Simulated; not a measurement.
# Preparing KS (P-62m) as a host crystal

Aim: the runs on the perfect crystal KS (P-62m) that a defect calculation needs first.

Program: an electronic-structure code. Level of theory: plane-wave PAW DFT, PBEsol; relaxation of the host's cell and atoms; PAW set soft_1, in the first sound run; inputs show where later runs differ. Results are calculated unless marked as measured.

## 1. Set-up

It takes space group P-62m (No. 189, hexagonal). Conventional cell: a = 8.513 Å, b = 8.513 Å, c = 5.846 Å, α = 90.00°, β = 90.00°, γ = 120.00°. Nearest to K lie 6 S at 3.22 to 3.31 Å. K has 6 S at 3.14 to 3.21 Å nearest. Nearest to S lie 1 S at 2.13 Å and 6 K at 3.14 to 3.31 Å. Nearest to S lie 1 S at 2.12 Å and 6 K at 3.21 to 3.22 Å. Farther neighbours and most contacts between anions are not listed.

## 2. Host cell relaxation

Lattice and positions are set free, within the symmetry that the program keeps.

Input file cell/input.yaml:

```yaml
crystal:
  lattice:
    - [8.5125437, 0.0, 0.0]
    - [-4.2562719, 7.3720791, 0.0]
    - [0.0, 0.0, 5.8461401]
  atoms:
    - { symbol: K, position: [0.0, 0.64213592, 0.5] }
    - { symbol: K, position: [0.35786408, 0.35786408, 0.5] }
    - { symbol: K, position: [0.64213592, 0.0, 0.5] }
    - { symbol: K, position: [0.0, 0.30714325, 0.0] }
    - { symbol: K, position: [0.69285675, 0.69285675, 0.0] }
    - { symbol: K, position: [0.30714325, 0.0, 0.0] }
    - { symbol: S, position: [0.66666667, 0.33333333, 0.18223921] }
    - { symbol: S, position: [0.66666667, 0.33333333, 0.81776079] }
    - { symbol: S, position: [0.33333333, 0.66666667, 0.81776079] }
    - { symbol: S, position: [0.33333333, 0.66666667, 0.18223921] }
    - { symbol: S, position: [0.0, 0.0, 0.68097611] }
    - { symbol: S, position: [0.0, 0.0, 0.31902389] }
basis:
  ecutwfc: 420
  xc_grid: 2
hamiltonian:
  xc: pbesol
  pseudopotentials: { kind: paw, paw: { folder: soft_1 }, xc_functional: pbe }
kpoints:
  mp_grid: { grid: [4, 4, 5] }
scf:
  occupations: { method: fixed }
  max_iter: 100
relax:
  f_tol: 0.005
  max_steps: 60
  cell: {}
output:
  forces: true
  stress: true
checkpoint:
  write: "../cell.run"
  compress: false
  write_wavefunctions: false
  write_every: 100000
```

Launch:

```console
$ dft run input.yaml --threads 4 --pin off --max-ram 15073MiB --backend cpu --events-out ev --progress --plain --runs-dir out
```

Numbers of over 12 decimals in the logs are rounded to 6 here.

The log of the run:

```text
[... repeated set-up lines and file paths are left out, and long positions are rounded to six places ...]
Engine: dft, aarch64-unknown-linux-gnu
Pseudopotentials: kind: paw
Pseudopotential: K, paw, valence charge 9, recommended cutoff 420 eV (normal), soft_1/K.paw
Pseudopotential: S, paw, valence charge 6, recommended cutoff 420 eV (normal), soft_1/S.paw
Functional definition: PBEsol
  exchange = pbesol_x
  correlation = pbesol_c
Crystal: 12 atoms, lattice volume = 366.875 Å³
Basis set: ecut = 420 eV, 7201 PW (Γ), exchange–correlation on 120×120×80 points (8 copies of the dense FFT grid, shifted against one another)
Bands: 57, of which v1, the nominal top of the filled ones, is band 45 counted from 1 (44 counted from 0)
Symmetry: 12 space group operations
Space group: P-62m (ITA 189), of the structure as read, at distance tolerance 7.2e-5 Å
k-points: 12 of 80 (time reversal used)
Non-local potential: K, projectors of the file, l = 0: 3, l = 1: 2, l = 2: 2
Non-local potential: S, projectors of the file, l = 0: 2, l = 1: 2, l = 2: 1
PAW form: soft (Blöchl's): semilocal exchange-correlation on the pseudo side does not see the compensation charge
PAW frozen core: K, regenerated for the run's functional, and the local potential with it (the file was generated under x = pbe(κ = 0.804, μ = 0.219515), c = pbe(β = 0.066725))
PAW frozen core: S, regenerated for the run's functional, and the local potential with it (the file was generated under x = pbe(κ = 0.804, μ = 0.219515), c = pbe(β = 0.066725))
PAW one-centre angular grid: K, 110 points (default); XC on 64 Gauss nodes
PAW one-centre angular grid: S, 110 points (default); XC on 64 Gauss nodes
Initial density: superposition of atomic densities (chi_scale 0.1, normalization cell, long waves kept (reshape's long-wave potential 0.00 eV rms))
Initial wavefunctions: pseudopotential atomic-orbital guess
Functional: x = pbesol(κ = 0.804, μ = 0.123457), c = pbesol(β = 0.046)
SCF iter   1: F=—  HF=-14419.704448 eV  |F-HF|=—  |Δ(HF+E_count)|=         —  Δρ=3.79e-2  dr2=7.81e0  ethr=3.10e-3  ⟨swp⟩=5.3  Hψ=2602  notcnv=0  defer=87
preconditioner: auto → Resta (q_TF=auto, 2.159 Å⁻¹)  ε∞=2.7  [insulator: Δε(μ)=1.541 eV  Ē_g=13.068 eV  n_scr=58 (ndim 8)  ℏωp=17.1 eV  f_vac=0.000  ε∞_Penn≈2.7]
SCF iter   2: F=—  HF=-14417.209491 eV  |F-HF|=—  |Δ(HF+E_count)|=    2.49e0  Δρ=1.58e-2  dr2=1.13e0  ethr=3.10e-3  ⟨swp⟩=3.0  Hψ=1351  notcnv=0  defer=95
SCF iter   3: F=—  HF=-14416.904226 eV  |F-HF|=—  |Δ(HF+E_count)|=   3.05e-1  Δρ=4.94e-3  dr2=1.23e-1  ethr=1.25e-3  ⟨swp⟩=3.8  Hψ=1234  notcnv=0  defer=80
automatic band count: iteration 3 solves 54 bands in place of 57: the levels show a gap, and the empty bands left out lie too high to hold charge; the band table lists the bands solved (type scf.n_extra_bands for more)
SCF iter   4: F=—  HF=-14416.935146 eV  |F-HF|=—  |Δ(HF+E_count)|=   3.09e-2  Δρ=1.00e-3  dr2=8.13e-3  ethr=1.36e-4  ⟨swp⟩=3.8  Hψ=1211  notcnv=0  defer=83
SCF iter   5: F=—  HF=-14416.945650 eV  |F-HF|=—  |Δ(HF+E_count)|=   1.05e-2  Δρ=2.86e-4  dr2=5.74e-4  ethr=9.04e-6  ⟨swp⟩=3.9  Hψ=1095  notcnv=0  defer=71
automatic band count: iteration 5 solves 53 bands in place of 54: the levels show a gap, and the empty bands left out lie too high to hold charge; the band table lists the bands solved (type scf.n_extra_bands for more)
SCF iter   6: F=—  HF=-14416.947367 eV  |F-HF|=—  |Δ(HF+E_count)|=   1.72e-3  Δρ=6.52e-5  dr2=2.85e-5  ethr=6.38e-7  ⟨swp⟩=2.3  Hψ=1092  notcnv=0  defer=71
SCF iter   7: F=—  HF=-14416.947111 eV  |F-HF|=—  |Δ(HF+E_count)|=   2.57e-4  Δρ=2.36e-5  dr2=2.12e-6  ethr=3.17e-8  ⟨swp⟩=2.0  Hψ=1119  notcnv=0  defer=66
SCF iter   8: F=—  HF=-14416.947115 eV  |F-HF|=—  |Δ(HF+E_count)|=   4.10e-6  Δρ=5.82e-6  dr2=1.53e-7  ethr=2.35e-9  ⟨swp⟩=2.0  Hψ=1069  notcnv=0  defer=67
SCF iter   9: F=-14416.947115 eV  HF=-14416.947115 eV  |F-HF|=1.48e-8  |Δ(HF+E_count)|=   1.46e-7  Δρ=1.40e-6  dr2=9.43e-9  ethr=1.11e-10  ⟨swp⟩=5.0  Hψ=2257  notcnv=0
SCF 1 converged in 9 iterations: F = -14416.947115 eV  dr2 = 9.43e-9
  greatest PAW one-centre occupation: 0.987 electrons in one spin orbital (limit 2), on the K atom at site 2 (counted from 0), in its partial waves of l = 0
relax step   1: F+E_penalty+E_count = -14416.94711482 eV  Δ(F+E_penalty+E_count) = +0.000e0 eV  max|allowed force component| = 1.190e-1 eV/Å  Δτ_max = 0.0000 Å  P = -0.544 GPa  Ω = 366.875 Å³  (9 SCF iters, dr2 threshold 1.00e-7 eV, accepted)
[... the SCF cycles and remarks between the steps are left out from here to the last step ...]
relax step   2: F+E_penalty+E_count = -14416.96989143 eV  Δ(F+E_penalty+E_count) = -2.278e-2 eV  max|allowed force component| = 4.142e-2 eV/Å  Δτ_max = 0.0123 Å  P = -0.239 GPa  Ω = 359.699 Å³  energy of the carried Pulay correction = +3.633e-4 eV  (5 SCF iters, dr2 threshold 9.90e-7 eV, accepted)
relax step   3: F+E_penalty+E_count = -14416.97595365 eV  Δ(F+E_penalty+E_count) = -6.062e-3 eV  max|allowed force component| = 7.442e-3 eV/Å  Δτ_max = 0.0125 Å  P = +0.028 GPa  Ω = 353.948 Å³  energy of the carried Pulay correction = +6.596e-4 eV  (6 SCF iters, dr2 threshold 1.55e-7 eV, accepted)
relax step   4: F+E_penalty+E_count = -14416.97600954 eV  Δ(F+E_penalty+E_count) = -5.589e-5 eV  max|allowed force component| = 4.281e-3 eV/Å  Δτ_max = 0.0045 Å  P = -0.017 GPa  Ω = 354.258 Å³  energy of the carried Pulay correction = +6.435e-4 eV  (6 SCF iters, dr2 threshold 3.46e-9 eV, accepted)
Initial wavefunctions: pseudopotential atomic-orbital guess (no wavefunctions were taken with the density)
iter 1 solved again at ethr=8.35e-7 eV; its pass at ethr=3.10e-3 eV (dr2=7.51e-4 eV) is discarded
SCF iter   1: F=—  HF=-14416.975807 eV  |F-HF|=—  |Δ(HF+E_count)|=         —  Δρ=1.93e-5  dr2=2.91e-7  ethr=8.35e-7  ⟨swp⟩=4.0  Hψ=4262  notcnv=0  defer=120
eigensolver tolerance schedule: the retry pair's looser diagonalisation over-reported the residual by 2580.71 of it (diagonalisation noise at 2.28 of the residual, at the tolerance the schedule requests for it); [...]
SCF iter   2: F=—  HF=-14416.975452 eV  |F-HF|=—  |Δ(HF+E_count)|=   3.55e-4  Δρ=1.08e-5  dr2=1.12e-7  ethr=3.23e-10  ⟨swp⟩=3.7  Hψ=1630  notcnv=0  defer=113
SCF iter   3: F=—  HF=-14416.975452 eV  |F-HF|=—  |Δ(HF+E_count)|=   1.20e-7  Δρ=6.55e-6  dr2=3.16e-8  ethr=1.25e-10  ⟨swp⟩=2.0  Hψ=675  notcnv=0  defer=113
SCF iter   4: F=—  HF=-14416.975452 eV  |F-HF|=—  |Δ(HF+E_count)|=   8.84e-8  Δρ=1.01e-6  dr2=6.54e-9  ethr=3.52e-11  ⟨swp⟩=2.9  Hψ=1136  notcnv=0  defer=113
SCF iter   5: F=—  HF=-14416.975452 eV  |F-HF|=—  |Δ(HF+E_count)|=   2.01e-9  Δρ=3.66e-7  dr2=5.53e-10  ethr=7.26e-12  ⟨swp⟩=2.0  Hψ=826  notcnv=0  defer=113
SCF iter   6: F=—  HF=-14416.975452 eV  |F-HF|=—  |Δ(HF+E_count)|=  1.29e-10  Δρ=1.96e-7  dr2=1.86e-10  ethr=1.00e-12  ⟨swp⟩=5.0  Hψ=2318  notcnv=0
SCF iter   7: F=-14416.975452 eV  HF=-14416.975452 eV  |F-HF|=3.64e-11  |Δ(HF+E_count)|=  4.37e-11  Δρ=9.66e-8  dr2=5.13e-11  ethr=1.00e-12  ⟨swp⟩=5.0  Hψ=2126  notcnv=0
SCF 5 converged in 7 iterations: F = -14416.975452 eV  dr2 = 5.13e-11
relax step   5: F+E_penalty+E_count = -14416.97545181 eV  Δ(F+E_penalty+E_count) = +5.577e-4 eV  max|allowed force component| = 4.123e-3 eV/Å  Δτ_max = 0.0000 Å  P = -0.018 GPa  Ω = 354.258 Å³  stress off target by 3.01e-2 GPa  SCF on the basis re-selected at this cell (its energy is not comparable with the rows above)  (7 SCF iters)
basis re-selected at this cell: Δ(F+E_penalty+E_count) = +5.577e-4 eV, ΔP = -0.001 GPa vs the last step (what re-selecting the basis moved, of the pressure what is left beyond the Pulay correction that the steps carried, after the strain that the cell walked [...]
SCF converged after 7 iterations
Free energy (F): -14416.975452 eV
Harris-Foulkes:  -14416.975452 eV  (|F-HF|=3.64e-11)
Internal energy: -14416.975452 eV  (E = F + TS)
E sigma→0 (E₀):  -14416.975452 eV
Fermi energy:    3.741852 eV
--- Per-component energies (eV) ---
  E_band       = -684.914691
  E_kinetic    = 2165.314340
  E_local      = -4431.262947  (includes V_loc(G=0)·N_el)
  E_nonlocal   = 288.755396
  E_hartree    = 1506.494956
  E_xc         = -1332.687160
  E_vxc        = -1483.362307  (∫ρ·V_xc dr)
  E_paw        = -8125.575518  (= ΣΔE_a)
  E_vpaw       = -237.349100  (= ΣTr[D̂ρ^β])
  E_aug_tail   = -0.000026  (compensation charges beyond the density's cutoff)
  E_ewald      = -4489.033500
  E_core_change = 1.019008  (= ΣΔE_core)
  E_smearing   = -0.000000  (= −TS)
  E_closure    = 0.000000  (closes the sum)
  Σ components = -14416.975452   (vs F -14416.975452, Δ=0.00e0)
--- Forces (eV/Å), atoms counted from 1 ---
  atom   1  K     -0.00075105     0.00130086    -0.00000000
  atom   2  K     -0.00075105    -0.00130086     0.00000000
  atom   3  K      0.00150210     0.00000000    -0.00000000
  atom   4  K     -0.00096607     0.00167327    -0.00000000
  atom   5  K     -0.00096607    -0.00167327     0.00000000
  atom   6  K      0.00193213     0.00000000     0.00000000
  atom   7  S      0.00000000     0.00000000    -0.00412277
  atom   8  S      0.00000000     0.00000000     0.00412277
  atom   9  S     -0.00000000     0.00000000     0.00412277
  atom  10  S      0.00000000     0.00000000    -0.00412277
  atom  11  S     -0.00000000    -0.00000000    -0.00185523
  atom  12  S     -0.00000000    -0.00000000     0.00185523
  max |Σ_I F_I| component: 1.66e-18 eV/Å
--- Stress (GPa, compression-positive) ---
       -0.030148      -0.000000      -0.000000
       -0.000000      -0.030148      -0.000000
       -0.000000      -0.000000       0.005836
  P = ⅓ Tr σ = -0.0182 GPa (-0.182 kbar)
--- Relaxed structure (4 steps of the walk, 4 accepted, 1 SCFs on fresh bases) ---
  F+E_penalty+E_count = -14416.97545181 eV   max|allowed force component| = 4.123e-3 eV/Å   (the final SCF, on the basis selected at the relaxed cell)
  cell:  # Å, volume = 354.2577 Å³
    - [8.463338, 2.8700646924257712e-8, 0]
    - [-4.231669, 7.329465, 0]
    - [0, 0, 5.710910]
  atoms:
    - { symbol: K, position: [-5.551115123125783e-17, 0.644382, 0.500000] }
    - { symbol: K, position: [0.355618, 0.355618, 0.500000] }
    - { symbol: K, position: [0.644382, 0, 0.500000] }
    - { symbol: K, position: [0, 0.309635, 0] }
    - { symbol: K, position: [0.690365, 0.690365, 0] }
    - { symbol: K, position: [0.309635, 0, 0] }
    - { symbol: S, position: [0.666667, 0.333333, 0.187080] }
    - { symbol: S, position: [0.666667, 0.333333, 0.812920] }
    - { symbol: S, position: [0.333333, 0.666667, 0.812920] }
    - { symbol: S, position: [0.333333, 0.666667, 0.187080] }
    - { symbol: S, position: [0, 0, 0.685864] }
    - { symbol: S, position: [0, 0, 0.314136] }
```

It took 23 s on 4 threads of Arm Neoverse V1, shared host; peak memory 0.77 GiB; 84 s of CPU time.

Relaxation path:

```tsv
step	energy less that of the first step (eV)	largest force component (eV/Å)	pressure (GPa)	volume (Å³)
1	0.0000	0.1190	-0.54	366.88
2	-0.0228	0.0414	-0.24	359.70
3	-0.0288	0.0074	0.03	353.95
4	-0.0289	0.0043	-0.02	354.26
5*	-0.0283	0.0041	-0.02	354.26
```

Relaxation steps marked * repeat the geometry before them on a plane-wave basis chosen anew for their cell, so energy and pressure can jump there.

The run keeps the 12 symmetry operations that it works with, so distortions that break them were not tested.

```tsv
conventional cell, symmetrised	before	after	change
a (Å)	8.513	8.463	-0.6 %
b (Å)	8.513	8.463	-0.6 %
c (Å)	5.846	5.711	-2.3 %
volume (Å³/atom)	30.57	29.52	-3.4 %
```

The atoms that moved most (Å, as changes of fractional coordinates times the final cell):

```tsv
atom	dx	dy	dz	length
S12	0.000	0.000	-0.028	0.028
S11	0.000	0.000	0.028	0.028
S8	0.000	0.000	-0.028	0.028
S9	0.000	0.000	-0.028	0.028
S10	0.000	0.000	0.028	0.028
S7	0.000	0.000	0.028	0.028
K6	0.021	0.000	0.000	0.021
K4	-0.011	0.018	0.000	0.021
```

Numbers from this step:

| Property | Result |
| --- | --- |
| pressure | -0.01815 GPa |

The relaxation ends with a largest force component of 0.0041 eV/Å and a pressure of -0.02 GPa.

(Part 1 of 3 ends here.)

[Logs are printed without paths, hosts, clocks, repeated set-up lines and the standing remarks that a program may print on its own settings, such as how far it seeks lower states.]

[Hosts, paths, dates, database ids (printed as entryN), source tags and the programs' standing remarks are cut or masked in the printed files.]

[Runs of the host that timed out are not shown.]

[For some hosts the program warned that the k-mesh of the response run may be too coarse for force constants and the static dielectric constant; such warnings are not always shown.]

[The program warned that the k-mesh of a response run behind this text may be too coarse: force constants, and the static dielectric constant and all else formed from them, are not shown converged.]
